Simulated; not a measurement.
# GdCo2Ge2: parallel and opposed starts

Wanted: the moments of GdCo2Ge2 and the energy of each order that was tried.

Method: PBEsol with U = 6 eV on Gd f; plane-wave spin-polarised DFT, collinear, default PAW files, self-consistent single point.

**1. Starting point**

It takes space group I4/mmm (No. 139, tetragonal). The conventional cell has a = 3.990 Å, b = 3.990 Å, c = 10.100 Å, α = 90.00°, β = 90.00°, γ = 90.00°. Nearest to Gd lie 8 Ge at 3.11 Å and 8 Co at 3.22 Å. Nearest to Co lie 4 Ge at 2.33 Å and 4 Co at 2.82 Å and 4 Gd at 3.22 Å. Ge has 4 Co at 2.33 Å and 1 Ge at 2.62 Å and 4 Gd at 3.11 Å nearest. Farther neighbours are not listed.

**2. Start 1: ferro +++**

The first start has every moment pointing the same way.

input.yaml

```yaml
crystal:
  lattice:
    - [-1.995, 1.995, 5.05]
    - [1.995, -1.995, 5.05]
    - [1.995, 1.995, -5.05]
  atoms:
    - { symbol: Gd, position: [0.0, 0.0, 0.0], spin: 7.0 }
    - { symbol: Co, position: [0.25, 0.75, 0.5], spin: 2.0 }
    - { symbol: Co, position: [0.75, 0.25, 0.5], spin: 2.0 }
    - { symbol: Ge, position: [0.37005277, 0.37005277, 0.0] }
    - { symbol: Ge, position: [0.62994723, 0.62994723, 0.0] }
magnetization:
  spin_polarized: true
kpoints:
  mp_grid: { grid: [14, 14, 14] }
hamiltonian:
  xc: pbesol
  hubbard:
    sites: [{ species: Gd, l: f, u_eff: 6.0 }]
    projectors: ortho-atomic
scf:
  occupations: { method: fermi_dirac, width: 0.1 }
  lower_state_search: "off"
checkpoint:
  write: ground.run
  compress: false
  write_wavefunctions: false
  write_every: 100000
output:
  write_density: true
  write_potential: true
  elf: true
  volumetric_format: npy
```

Run with:

```sh
dft run input.yaml --threads 4 --pin off --max-ram 15360MiB --backend cpu --events-out ev --progress --plain --runs-dir out
```

Numbers of over 12 decimals in the logs are rounded to 6 here.

Log:

```text
Engine: dft, aarch64-unknown-linux-gnu
Pseudopotentials: kind: paw
Pseudopotential: Gd, paw, valence charge 18, recommended cutoff 420 eV (normal), Gd.paw
Pseudopotential: Co, paw, valence charge 17, recommended cutoff 420 eV (normal), Co.paw
Pseudopotential: Ge, paw, valence charge 14, recommended cutoff 420 eV (normal), Ge.paw
Functional definition: PBEsol
  exchange = pbesol_x
  correlation = pbesol_c
Crystal: 5 atoms, lattice volume = 80.397 Å³
Basis set: ecut = 420 eV, 1589 PW (Γ)
Bands: 55, of which v1, the nominal top of the filled ones, is band 40 counted from 1 (39 counted from 0)
Symmetry: 16 space group operations
Space group: I4/mmm (ITA 139), of the structure as read, at distance tolerance 4.3e-5 Å
Magnetic group: BNS 139.531 (UNI 1191), of the structure as read, at distance tolerance 4.3e-5 Å
k-points: 244 of 2744
Non-local potential: Gd, projectors of the file, l = 0: 3, l = 1: 2, l = 2: 2, l = 3: 3
Non-local potential: Co, projectors of the file, l = 0: 3, l = 1: 2, l = 2: 3, l = 3: 1
Non-local potential: Ge, projectors of the file, l = 0: 2, l = 1: 2, l = 2: 3, l = 3: 1
PAW form: soft (Blöchl's): semilocal exchange-correlation on the pseudo side does not see the compensation charge
PAW frozen core: Gd, regenerated for the run's functional, and the local potential with it (the file was generated under x = pbe(κ = 0.804, μ = 0.219515), c = pbe(β = 0.066725))
PAW frozen core: Co, regenerated for the run's functional, and the local potential with it (the file was generated under x = pbe(κ = 0.804, μ = 0.219515), c = pbe(β = 0.066725))
PAW frozen core: Ge, regenerated for the run's functional, and the local potential with it (the file was generated under x = pbe(κ = 0.804, μ = 0.219515), c = pbe(β = 0.066725))
PAW one-centre angular grid: Gd, 590 points (default); XC on 64 Gauss nodes
PAW one-centre angular grid: Co, 590 points (default); XC on 64 Gauss nodes
PAW one-centre angular grid: Ge, 590 points (default); XC on 64 Gauss nodes
Initial density: superposition of atomic densities (chi_scale 0.1, normalization cell, long waves kept (reshape's long-wave potential 0.00 eV rms))
Starting moments: Σ|m| = 11 μB on 3 of 5 sites
Initial wavefunctions: pseudopotential atomic-orbital guess
Functional: x = pbesol(κ = 0.804, μ = 0.123457), c = pbesol(β = 0.046)
iter 1 solved again at ethr=3.00e-3 eV; its pass at ethr=3.10e-3 eV (dr2=2.40e0 eV) is discarded
SCF iter   1: F=—  HF=-27920.953837 eV  |F-HF|=—  |Δ(HF+E_count)|=         —  Δρ=1.89e-1 (↑1.73e-1 ↓1.89e-1)  dr2=2.41e0  dr2_m=2.31e1  M=9.914 μB ∫|m|=10.210 μB  β_m=0.30  ethr=3.00e-3  ⟨swp⟩=1.1  Hψ=123638  notcnv=0
preconditioner: auto → Kerker (q_TF=auto, 2.726 Å⁻¹)  [metal: Δε(μ)=0.004 eV  Ē_g=15.320 eV  σ=0.100 eV  W_gap=0.01  n_scr=32 (ndim 8)  ℏωp=32.6 eV  f_vac=0.000  D(μ)=4.73/eV (n_scr^D=36)]
spin=Collinear: Kerker preconditioning applied to the charge; magnetization (m = ρ↑ − ρ↓) channel mixes plain (no charge-response kernel on spin).
SCF iter   2: F=—  HF=-27922.220646 eV  |F-HF|=—  |Δ(HF+E_count)|=    1.27e0  Δρ=1.45e-1 (↑1.22e-1 ↓1.45e-1)  dr2=1.57e0  dr2_m=1.30e1  M=9.323 μB ∫|m|=9.620 μB  β_m=0.30  ethr=3.00e-3  ⟨swp⟩=2.0  Hψ=40777  notcnv=0
SCF iter   3: F=—  HF=-27923.042966 eV  |F-HF|=—  |Δ(HF+E_count)|=   8.22e-1  Δρ=1.00e-1 (↑9.28e-2 ↓1.00e-1)  dr2=5.07e-1  dr2_m=6.74e0  M=9.191 μB ∫|m|=9.512 μB  β_m=0.30  ethr=1.96e-3  ⟨swp⟩=2.0  Hψ=37195  notcnv=0  defer=1046
SCF iter   4: F=—  HF=-27923.434151 eV  |F-HF|=—  |Δ(HF+E_count)|=   3.91e-1  Δρ=7.35e-2 (↑7.11e-2 ↓7.35e-2)  dr2=7.01e-2  dr2_m=3.85e0  M=9.011 μB ∫|m|=9.331 μB  β_m=0.30  ethr=6.34e-4  ⟨swp⟩=2.0  Hψ=47483  notcnv=0  defer=1053
SCF iter   5: F=—  HF=-27923.674359 eV  |F-HF|=—  |Δ(HF+E_count)|=   2.40e-1  Δρ=5.60e-2 (↑5.32e-2 ↓5.60e-2)  dr2=6.19e-2  dr2_m=2.19e0  M=8.831 μB ∫|m|=9.151 μB  β_m=0.30  ethr=8.77e-5  ⟨swp⟩=2.4  Hψ=42808  notcnv=0  defer=1037
SCF iter   6: F=—  HF=-27923.811642 eV  |F-HF|=—  |Δ(HF+E_count)|=   1.37e-1  Δρ=4.25e-2 (↑4.25e-2 ↓3.95e-2)  dr2=1.21e-2  dr2_m=1.24e0  M=8.699 μB ∫|m|=9.021 μB  β_m=0.30  ethr=7.74e-5  ⟨swp⟩=2.5  Hψ=46599  notcnv=0  defer=1037
SCF iter   7: F=—  HF=-27923.897648 eV  |F-HF|=—  |Δ(HF+E_count)|=   8.60e-2  Δρ=3.36e-2 (↑3.36e-2 ↓3.15e-2)  dr2=3.73e-3  dr2_m=7.79e-1  M=8.547 μB ∫|m|=8.865 μB  β_m=0.30  ethr=1.51e-5  ⟨swp⟩=2.0  Hψ=46549  notcnv=0  defer=1037
SCF iter   8: F=—  HF=-27923.950003 eV  |F-HF|=—  |Δ(HF+E_count)|=   5.24e-2  Δρ=2.71e-2 (↑2.71e-2 ↓2.59e-2)  dr2=1.31e-3  dr2_m=5.17e-1  M=8.416 μB ∫|m|=8.725 μB  β_m=0.30  ethr=4.66e-6  ⟨swp⟩=2.0  Hψ=47456  notcnv=0  defer=1052
SCF iter   9: F=—  HF=-27923.983268 eV  |F-HF|=—  |Δ(HF+E_count)|=   3.33e-2  Δρ=2.27e-2 (↑2.12e-2 ↓2.27e-2)  dr2=1.18e-3  dr2_m=3.55e-1  M=8.309 μB ∫|m|=8.604 μB  β_m=0.30  ethr=1.64e-6  ⟨swp⟩=2.0  Hψ=48817  notcnv=0  defer=1073
[...]
spin-set hold released at iteration 10 (site moments contracting): the magnetisation degrees of freedom join the quasi-Newton model from the next iteration; the mixer history was flushed
[...]
SCF iter  13: F=—  HF=-27924.127555 eV  |F-HF|=—  |Δ(HF+E_count)|=   5.84e-2  Δρ=1.95e-2 (↑1.95e-2 ↓1.01e-2)  dr2=5.29e-1  dr2_m=1.85e-2  M=7.533 μB ∫|m|=7.691 μB  β_m=0.45  ethr=6.06e-7  ⟨swp⟩=3.5  Hψ=66942  notcnv=0  defer=1140  recentre
SCF iter  14: F=—  HF=-27924.088047 eV  |F-HF|=—  |Δ(HF+E_count)|=   3.95e-2  Δρ=3.21e-3 (↑3.21e-3 ↓2.13e-3)  dr2=1.58e-3  dr2_m=5.18e-3  M=7.517 μB ∫|m|=7.644 μB  β_m=0.74  ethr=6.06e-7  ⟨swp⟩=3.1  Hψ=67917  notcnv=0  defer=1874
SCF iter  15: F=—  HF=-27924.090741 eV  |F-HF|=—  |Δ(HF+E_count)|=   2.69e-3  Δρ=9.79e-4 (↑9.79e-4 ↓7.58e-4)  dr2=4.35e-4  dr2_m=4.82e-4  M=7.396 μB ∫|m|=7.494 μB  β_m=0.87  ethr=6.06e-7  ⟨swp⟩=2.4  Hψ=45965  notcnv=0  defer=1893
SCF iter  16: F=—  HF=-27924.091687 eV  |F-HF|=—  |Δ(HF+E_count)|=   9.46e-4  Δρ=8.36e-4 (↑7.41e-4 ↓8.36e-4)  dr2=1.55e-3  dr2_m=2.36e-5  M=7.314 μB ∫|m|=7.399 μB  β_m=0.87  ethr=5.43e-7  ⟨swp⟩=2.1  Hψ=45198  notcnv=0  defer=1893
SCF iter  17: F=—  HF=-27924.091601 eV  |F-HF|=—  |Δ(HF+E_count)|=   8.62e-5  Δρ=2.36e-4 (↑2.13e-4 ↓2.36e-4)  dr2=1.24e-4  dr2_m=4.11e-6  M=7.300 μB ∫|m|=7.385 μB  β_m=0.73  ethr=5.43e-7  ⟨swp⟩=2.2  Hψ=39074  notcnv=0  defer=1878
SCF iter  18: F=—  HF=-27924.091585 eV  |F-HF|=—  |Δ(HF+E_count)|=   1.56e-5  Δρ=1.42e-4 (↑1.42e-4 ↓1.10e-4)  dr2=3.34e-5  dr2_m=1.07e-6  M=7.294 μB ∫|m|=7.379 μB  β_m=0.87  ethr=1.55e-7  ⟨swp⟩=2.4  Hψ=38061  notcnv=0  defer=1878
SCF iter  19: F=—  HF=-27924.091592 eV  |F-HF|=—  |Δ(HF+E_count)|=   6.38e-6  Δρ=7.89e-5 (↑7.89e-5 ↓5.92e-5)  dr2=9.56e-6  dr2_m=3.14e-7  M=7.292 μB ∫|m|=7.377 μB  β_m=0.77  ethr=4.18e-8  ⟨swp⟩=1.2  Hψ=25111  notcnv=0  defer=1871
SCF iter  20: F=—  HF=-27924.091591 eV  |F-HF|=—  |Δ(HF+E_count)|=   6.28e-7  Δρ=2.30e-5 (↑1.50e-5 ↓2.30e-5)  dr2=1.05e-6  dr2_m=4.71e-8  M=7.291 μB ∫|m|=7.375 μB  β_m=0.75  ethr=1.19e-8  ⟨swp⟩=2.0  Hψ=28842  notcnv=0  defer=1871
SCF iter  21: F=—  HF=-27924.091591 eV  |F-HF|=—  |Δ(HF+E_count)|=   2.05e-9  Δρ=1.51e-5 (↑1.01e-5 ↓1.51e-5)  dr2=4.46e-7  dr2_m=1.03e-8  M=7.290 μB ∫|m|=7.375 μB  β_m=0.75  ethr=1.31e-9  ⟨swp⟩=1.0  Hψ=24958  notcnv=0  defer=1871
SCF iter  22: F=-27924.091591 eV  HF=-27924.091591 eV  |F-HF|=1.42e-8  |Δ(HF+E_count)|=   1.42e-8  Δρ=2.81e-6 (↑1.25e-6 ↓2.81e-6)  dr2=1.46e-8  dr2_m=8.75e-10  M=7.290 μB ∫|m|=7.374 μB  ethr=1.25e-10  ⟨swp⟩=8.1  Hψ=86941  notcnv=0
SCF 1 converged in 22 iterations: F = -27924.091591 eV  dr2 = 1.46e-8
  greatest PAW one-centre occupation: 1.001 electrons in one spin orbital (limit 2), on the Co atom at site 2 (counted from 0), in its partial waves of l = 1
SCF converged after 22 iterations
Magnetization: 7.2896 μB (43.6448 up, 36.3552 down)
Absolute magnetization: 7.3730 μB (∫|ρ↑−ρ↓|, with the PAW one-centre terms)
Spin contamination: 0.1002 ħ² per cell (⟨S²⟩ above its minimum at these occupations)
Per-site moments (μB) at R_I (Å): [(7.090718, 1.283572), (0.043381, 0.963014), (0.043381, 0.963014), (-0.00925827, 0.963014), (-0.00925827, 0.963014)]
Free energy (F): -27924.091591 eV
Harris-Foulkes:  -27924.091591 eV  (|F-HF|=1.42e-8)
Internal energy: -27923.965479 eV  (E = F + TS)
E sigma→0 (E₀):  -27924.028535 eV
Entropy (-TS):   -0.126111 eV (-25.222 meV/atom)
Fermi energy:    15.228871 eV
--- Per-component energies (eV) ---
  E_band       = -699.722436
  E_kinetic    = 1542.914647
  E_local      = -12891.885558  (includes V_loc(G=0)·N_el)
  E_nonlocal   = 2046.690530
  E_hartree    = 5566.846477
  E_xc         = -700.979138
  E_vxc        = -796.045255  (∫ρ·V_xc dr)
  E_hubbard    = 0.104197  (on-site DFT+U / exact-exchange correction)
  E_vhub       = -20.854846  (the Hubbard potential's part of the band-sum identity)
  E_paw        = -13273.821215  (= ΣΔE_a)
  E_vpaw       = -1714.226654  (= ΣTr[D̂ρ^β])
  E_aug_tail   = 0.000690  (compensation charges beyond the density's cutoff)
  E_ewald      = -10216.709993
  E_core_change = 2.873882  (= ΣΔE_core)
  E_smearing   = -0.126111  (= −TS)
  E_closure    = -0.000000  (closes the sum)
  Σ components = -27924.091591   (vs F -27924.091591, Δ=0.00e0)
--- Band table (eV; the first three rows and the last of 488) ---
  k-point 0 ↑: bands = [... 36 lower, 13.2528, 13.2528, 14.1296, 14.2027, 14.3672, 14.3672, 14.4456, 14.5593, ... 11 higher]
  k-point 1 ↑: bands = [... 36 lower, 12.9660, 13.3692, 14.0934, 14.2200, 14.3410, 14.3494, 14.4477, 14.5385, ... 11 higher]
  k-point 2 ↑: bands = [... 36 lower, 12.8048, 13.5827, 14.0611, 14.2277, 14.2613, 14.2794, 14.3606, 14.5803, ... 11 higher]
  k-point 243 ↓: bands = [... 36 lower, 15.5780, 16.2309, 17.8001, 18.2629, 18.3415, 18.3415, 18.3946, 18.3946, ... 11 higher]
Occupation matrices written to <dir>
```

The job ended after 71 s (4 threads of Arm Neoverse V2, shared host; peak memory 1.8 GiB).

Reading the cycles: dr2 is the Hartree energy of the density residual (eV), the measure of convergence; HF is the Harris–Foulkes estimate of the energy, which meets the free energy F at convergence.

Site moment by atom:

| atom | site moment (μB) |
| --- | --- |
| Gd1 | 7.09 |
| Co2 | 0.04 |
| Co3 | 0.04 |
| Ge4 | -0.01 |
| Ge5 | -0.01 |

The run ends ferromagnetic, with moments up to 7.09 μB; some typed moments fell under 0.15 μB.

Spin density in the ac plane of the conventional cell at fractional y = 0.000, with atoms of Gd and Co and Ge within 0.2 Å of it.

Values in e/Å³, 24 rows by 14 columns, each cell a mean:
```
 9  5  1  0  0  0  0  0  0  0  0  0  3  7
 1  1  0  0  0  0  0  0  0  0  0  0  0  1
 0  0  0  0  0  0  0  0  0  0  0  0  0  0
 0  0  0  0  0  0  0  0  0  0  0  0  0  0
 0  0  0  0  0  0  0  0  0  0  0  0  0  0
 0  0  0  0  0  0  0  0  0  0  0  0  0  0
 0  0  0  0  0  0  0  0  0  0  0  0  0  0
 0  0  0  0  0  0  0  0  0  0  0  0  0  0
 0  0  0  0  0  0  0  0  0  0  0  0  0  0
 0  0  0  0  0  0  0  0  0  0  0  0  0  0
 0  0  0  0  0  0  0  0  0  0  0  0  0  0
 0  0  0  0  0  0  0  0  0  0  0  0  0  0
 0  0  0  0  0  0  0  0  0  0  0  0  0  0
 0  0  0  0  0  0  0  0  0  0  0  0  0  0
 0  0  0  0  0  0  0  0  0  0  0  0  0  0
 0  0  0  0  0  0  0  0  0  0  0  0  0  0
 0  0  0  0  0  0  0  0  0  0  0  0  0  0
 0  0  0  0  0  0  0  0  0  0  0  0  0  0
 0  0  0  0  0  0  0  0  0  0  0  0  0  0
 0  0  0  0  0  0  0  0  0  0  0  0  0  0
 0  0  0  0  0  0  0  0  0  0  0  0  0  0
 0  0  0  0  0  0  0  0  0  0  0  0  0  0
 4  2  1  0  0  0  0  0  0  0  0  0  1  3
13  7  2  0  0  0  0  0  0  0  0  1  4 10
```
Columns run along a (4.0 Å), rows up along c (10.1 Å), edges of the conventional cell, whose origin can differ from the input's. Atoms in or near the plane, at fractional coordinates: Gd at (0.00, 0.00), Co at (0.50, 0.25), Co at (0.50, 0.75), Ge at (0.00, 0.37), Ge at (0.00, 0.63).

Valence density in the ac plane of the conventional cell at fractional y = 0.000, with atoms of Gd and Co and Ge within 0.2 Å of it. It is the smooth field of the valence electrons, not physical close to the nuclei.

Ten steps, logarithmic in the rise over the least value, from '_' (0 e/Å³) to '@' (40 e/Å³), each cell a mean:
```
##**==::____________..--++**
====::..______________..--==
....______________________..
____________......__________
________..--++**==::..______
______..::**@@@@%%==..______
........::++%%%%##==........
**==::....::--==--::....--++
@@##--....__________..::++%%
%%**--..______________..==##
::::..________________....::
....______________________..
....____________________....
==--....______________..::--
@@##--..____________..::++%%
@@##--................::==%%
--::....::--++**==::....::--
....__..--**@@@@%%==....__..
________::++%%%%##==..______
________..::--==--..________
____________________________
::::..__________________..::
++++--..______________::==++
##**++::____________..--++##
```
Columns run along a (4.0 Å), rows up along c (10.1 Å), edges of the conventional cell, whose origin can differ from the input's. Atoms in or near the plane, at fractional coordinates: Gd at (0.00, 0.00), Co at (0.50, 0.25), Co at (0.50, 0.75), Ge at (0.00, 0.37), Ge at (0.00, 0.63).

ELF in the ac plane of the conventional cell at fractional y = 0.000, with atoms of Gd and Co and Ge within 0.2 Å of it. It is the smooth field of the valence electrons, not physical close to the nuclei.

Values, 24 rows by 14 columns, each cell a mean:
```
0.59 0.75 0.79 0.56 0.19 0.11 0.16 0.20 0.13 0.11 0.32 0.69 0.81 0.70
0.76 0.71 0.56 0.29 0.14 0.18 0.28 0.31 0.24 0.15 0.16 0.41 0.64 0.74
0.30 0.25 0.17 0.14 0.20 0.28 0.31 0.31 0.30 0.26 0.17 0.14 0.20 0.28
0.09 0.11 0.15 0.21 0.22 0.21 0.21 0.21 0.21 0.22 0.23 0.18 0.13 0.10
0.20 0.22 0.23 0.20 0.19 0.29 0.46 0.52 0.39 0.23 0.18 0.22 0.23 0.21
0.32 0.33 0.30 0.20 0.24 0.53 0.86 0.92 0.75 0.38 0.19 0.24 0.32 0.33
0.33 0.36 0.39 0.30 0.24 0.44 0.74 0.81 0.63 0.34 0.24 0.35 0.38 0.34
0.15 0.23 0.36 0.41 0.31 0.24 0.29 0.33 0.27 0.26 0.36 0.40 0.30 0.18
0.03 0.07 0.26 0.43 0.47 0.35 0.25 0.24 0.29 0.40 0.47 0.38 0.17 0.03
0.06 0.14 0.30 0.43 0.51 0.45 0.37 0.35 0.40 0.49 0.49 0.39 0.23 0.09
0.32 0.36 0.41 0.46 0.44 0.36 0.29 0.27 0.31 0.39 0.47 0.44 0.39 0.34
0.52 0.51 0.50 0.44 0.34 0.25 0.19 0.18 0.21 0.28 0.38 0.47 0.51 0.52
0.45 0.46 0.47 0.45 0.37 0.28 0.22 0.21 0.24 0.31 0.41 0.47 0.47 0.46
0.21 0.28 0.37 0.45 0.48 0.41 0.34 0.32 0.37 0.44 0.48 0.42 0.33 0.24
0.04 0.08 0.27 0.43 0.50 0.44 0.34 0.32 0.38 0.48 0.49 0.37 0.18 0.04
0.04 0.11 0.29 0.43 0.41 0.28 0.22 0.21 0.23 0.33 0.45 0.39 0.21 0.06
0.24 0.30 0.38 0.37 0.27 0.30 0.46 0.52 0.39 0.26 0.30 0.40 0.36 0.27
0.35 0.36 0.36 0.25 0.25 0.53 0.86 0.92 0.75 0.37 0.21 0.31 0.37 0.36
0.28 0.28 0.27 0.19 0.21 0.44 0.74 0.81 0.63 0.33 0.18 0.22 0.28 0.28
0.15 0.17 0.21 0.22 0.19 0.22 0.29 0.33 0.26 0.20 0.20 0.22 0.19 0.16
0.11 0.11 0.12 0.18 0.24 0.25 0.24 0.24 0.24 0.25 0.21 0.15 0.12 0.12
0.51 0.44 0.29 0.15 0.17 0.26 0.33 0.34 0.30 0.22 0.15 0.20 0.36 0.48
0.78 0.79 0.70 0.41 0.14 0.14 0.23 0.26 0.19 0.12 0.23 0.56 0.75 0.78
0.37 0.71 0.82 0.61 0.21 0.09 0.14 0.17 0.11 0.11 0.37 0.74 0.80 0.56
```
Columns run along a (4.0 Å), rows up along c (10.1 Å), edges of the conventional cell, whose origin can differ from the input's. Atoms in or near the plane, at fractional coordinates: Gd at (0.00, 0.00), Co at (0.50, 0.25), Co at (0.50, 0.75), Ge at (0.00, 0.37), Ge at (0.00, 0.63).

**3. Run 2 (ferri ++−)**

Opposed moments come next; the k mesh has the same density, so that energies compare.

input.yaml, the sections that differ from step 2:

```yaml
crystal:
  lattice:
    - [-1.995, 1.995, 5.05]
    - [1.995, -1.995, 5.05]
    - [1.995, 1.995, -5.05]
  atoms:
    - { symbol: Gd, position: [0.0, 0.0, 0.0], spin: 7.0 }
    - { symbol: Co, position: [0.25, 0.75, 0.5], spin: 2.0 }
    - { symbol: Co, position: [0.75, 0.25, 0.5], spin: -2.0 }
    - { symbol: Ge, position: [0.37005277, 0.37005277, 0.0] }
    - { symbol: Ge, position: [0.62994723, 0.62994723, 0.0] }
# magnetization, kpoints, hamiltonian, scf, checkpoint: as in step 2
# output: removed
```

Log:

```text
basis.fft_grid_basis auto: the FFT boxes are laid along the combinations [[1, 0, 1], [0, 1, 1], [0, 0, 1]] of the cell's own vectors, 3.990, 3.990 and 5.785 Å long. The dense box has 27×27×40 points. Along the cell's own vectors, as sized, it would have 40×40×40, 2.19 times as many. Of the 8 symmetry operations that the crystal satisfies within crystal.symmetry.tolerance (time reversal apart; of a slab, those that ke [...]
[...]
Crystal: 5 atoms, lattice volume = 80.397 Å³
Basis set: ecut = 420 eV, 1589 PW (Γ), FFT grids on a1+a3, a2+a3, a3
Bands: 55, of which v1, the nominal top of the filled ones, is band 40 counted from 1 (39 counted from 0)
Symmetry: 8 space group operations
[...]
k-points: 244 of 2744 (time reversal used)
[...]
Starting moments: Σ|m| = 11 μB on 3 of 5 sites
[...]
SCF iter   1: F=—  HF=-27921.012022 eV  |F-HF|=—  |Δ(HF+E_count)|=         —  Δρ=1.97e-1 (↑1.71e-1 ↓1.97e-1)  dr2=2.79e0  dr2_m=2.39e1  M=7.526 μB ∫|m|=9.889 μB  β_m=0.30  ethr=3.10e-3  ⟨swp⟩=5.8  Hψ=88379  notcnv=0  defer=185
[...]
SCF iter  26: F=-27924.091594 eV  HF=-27924.091594 eV  |F-HF|=2.44e-9  |Δ(HF+E_count)|=  7.86e-10  Δρ=1.20e-6 (↑8.48e-7 ↓1.20e-6)  dr2=2.66e-9  dr2_m=5.06e-11  M=7.289 μB ∫|m|=7.374 μB  ethr=2.49e-11  ⟨swp⟩=1.6  Hψ=58415  notcnv=0
SCF 1 converged in 26 iterations: F = -27924.091594 eV  dr2 = 2.66e-9
[...]
SCF converged after 26 iterations
an eigenvalue changed by more than its tolerance at an iteration that met the thresholds in force, so the SCF went on 1 time: the last check found none over its tolerance
Magnetization: 7.2894 μB (43.6447 up, 36.3553 down)
Absolute magnetization: 7.3727 μB (∫|ρ↑−ρ↓|, with the PAW one-centre terms)
[...]
Per-site moments (μB) at R_I (Å): [(7.090715, 1.283572), (0.043299, 0.963014), (0.043279, 0.963014), (-0.00925595, 0.963014), (-0.00925595, 0.963014)]
Free energy (F): -27924.091594 eV
[...]
Internal energy: -27923.965483 eV  (E = F + TS)
E sigma→0 (E₀):  -27924.028539 eV
Entropy (-TS):   -0.126111 eV (-25.222 meV/atom)
Fermi energy:    15.228886 eV
[...]
Occupation matrices written to <dir>
```

Elapsed: 2 min, on 4 threads; peak memory 1.9 GiB; 7.6 min of CPU time.

Site moment by atom:

| atom | site moment (μB) |
| --- | --- |
| Gd1 | 7.09 |
| Co2 | 0.04 |
| Co3 | 0.04 |
| Ge4 | -0.01 |
| Ge5 | -0.01 |

The run ends ferromagnetic, with moments up to 7.09 μB; some typed moments fell under 0.15 μB.

(Part 1 of 2 ends here.)

[Logs and program files are shortened in this print: banners, set-up blocks, solver, clock and traceback lines can be left out without a mark of their own.]

[Logs are printed without paths, hosts, clocks, repeated set-up lines and the standing remarks that a program may print on its own settings, such as how far it seeks lower states.]

[Hosts, paths, dates, database ids (printed as entryN), source tags and the programs' standing remarks are cut or masked in the printed files.]

[Where a cell is said to come from a database of computed structures, the database is the Materials Project.]
